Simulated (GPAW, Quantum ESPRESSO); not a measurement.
A computed S K-edge spectrum of one site in a crystal of K, S and Ti, with its zero at a photon energy of about 2456.8 eV (raw 2473.6 eV, less 16.8 eV of added terms; LDA puts this hole about 9 eV below PBE, itself good to a few eV). Method: GPAW, LDA, excited-electron core hole (neutral cell) in a small cell, dipole transitions, broadening that rises with energy.

Energy from the lowest empty level; intensity scaled to a mean of 1 over the first 20 eV:

| E (eV) | intensity |
| --- | --- |
| -2.0 | 0.00 |
| -1.5 | 0.00 |
| -1.0 | 0.01 |
| -0.5 | 0.09 |
| 0.0 | 0.45 |
| 0.5 | 0.76 |
| 1.0 | 0.68 |
| 1.5 | 1.23 |
| 2.0 | 1.52 |
| 2.5 | 0.86 |
| 3.0 | 0.54 |
| 3.5 | 0.49 |
| 4.0 | 0.52 |
| 4.5 | 0.62 |
| 5.0 | 0.92 |
| 5.5 | 1.30 |
| 6.0 | 1.59 |
| 6.5 | 1.69 |
| 7.0 | 1.75 |
| 7.5 | 1.86 |
| 8.0 | 1.84 |
| 8.5 | 1.68 |
| 9.0 | 1.43 |
| 9.5 | 1.18 |
| 10.0 | 0.94 |
| 10.5 | 0.77 |
| 11.0 | 0.68 |
| 11.5 | 0.65 |
| 12.0 | 0.64 |
| 12.5 | 0.64 |
| 13.0 | 0.64 |
| 13.5 | 0.63 |
| 14.0 | 0.62 |
| 14.5 | 0.62 |
| 15.0 | 0.67 |
| 15.5 | 0.74 |
| 16.0 | 0.83 |
| 16.5 | 0.92 |
| 17.0 | 1.01 |
| 17.5 | 1.09 |
| 18.0 | 1.15 |
| 18.5 | 1.18 |
| 19.0 | 1.17 |
| 19.5 | 1.11 |
| 20.0 | 1.03 |
| 20.5 | 0.95 |
| 21.0 | 0.89 |
| 21.5 | 0.85 |
| 22.0 | 0.84 |
| 22.5 | 0.84 |
| 23.0 | 0.84 |
| 23.5 | 0.83 |
| 24.0 | 0.82 |
| 24.5 | 0.81 |
| 25.0 | 0.80 |
| 25.5 | 0.79 |
| 26.0 | 0.79 |
| 26.5 | 0.79 |
| 27.0 | 0.81 |
| 27.5 | 0.84 |
| 28.0 | 0.88 |
| 28.5 | 0.92 |
| 29.0 | 0.98 |
| 29.5 | 1.03 |
| 30.0 | 1.08 |
| 30.5 | 1.13 |

Question: What surroundings does the absorber have?

A K edge sees empty p states; the first features are S p mixed into the empty d states of the Ti neighbours, and the broad ones above probably into the cations' higher empty bands. It is atom 3 of KTiS2 (R-3m), with 3 Ti at 2.52 Å and 3 K at 3.10 Å (distorted octahedral, site symmetry 3m). Its main maxima below 24 eV lie at 0.5 eV (0.76), 1.9 eV (1.58), 7.7 eV (1.87) and 18.6 eV (1.18). A near-edge spectrum doesn't fix the structure by itself; it is matched against candidates. The primitive cell holds an odd number of electrons, so a spin-paired run has to come out metallic; that is right for a metal, but some such compounds are magnetic or distorted insulators. The holes are only 6.3 Å apart, so the shape is probably not converged with cell size; no larger cell was run here. The mesh is coarse (0.29 Å⁻¹ between points), so small maxima may be mesh ripples. The structure is a computed Materials Project entry and may be a hypothetical form.

Run times and hardware (GPAW, LDA, KTiS2, cutoff 500 eV), all on 4 MPI ranks of Arm Neoverse V2, shared host:

| run | atoms | k-mesh | spectrum's k-mesh | empty bands | core hole | wall time |
| --- | --- | --- | --- | --- | --- | --- |
| SCF | 4 | 8×8×8 | – | – | – | 84 s |
| core-level spectrum | 12 | 3×3×3 | 4×4×3 | 169 | XCH | 4.2 min |

[Hosts, paths, dates, database ids (printed as entryN), source tags and the programs' standing remarks are cut or masked in the printed files.]

[Lists of maxima count a maximum above −3 eV only where it reaches 4 % of the highest in the window and stands out from its surroundings by 2 % of it (1.5 % where it reaches 55 %); shoulders and weaker maxima are passed over, and of the rest the first, up to two pre-edge ones and the few strongest are named.]

[This study's Quantum ESPRESSO runs used version 7.5.]
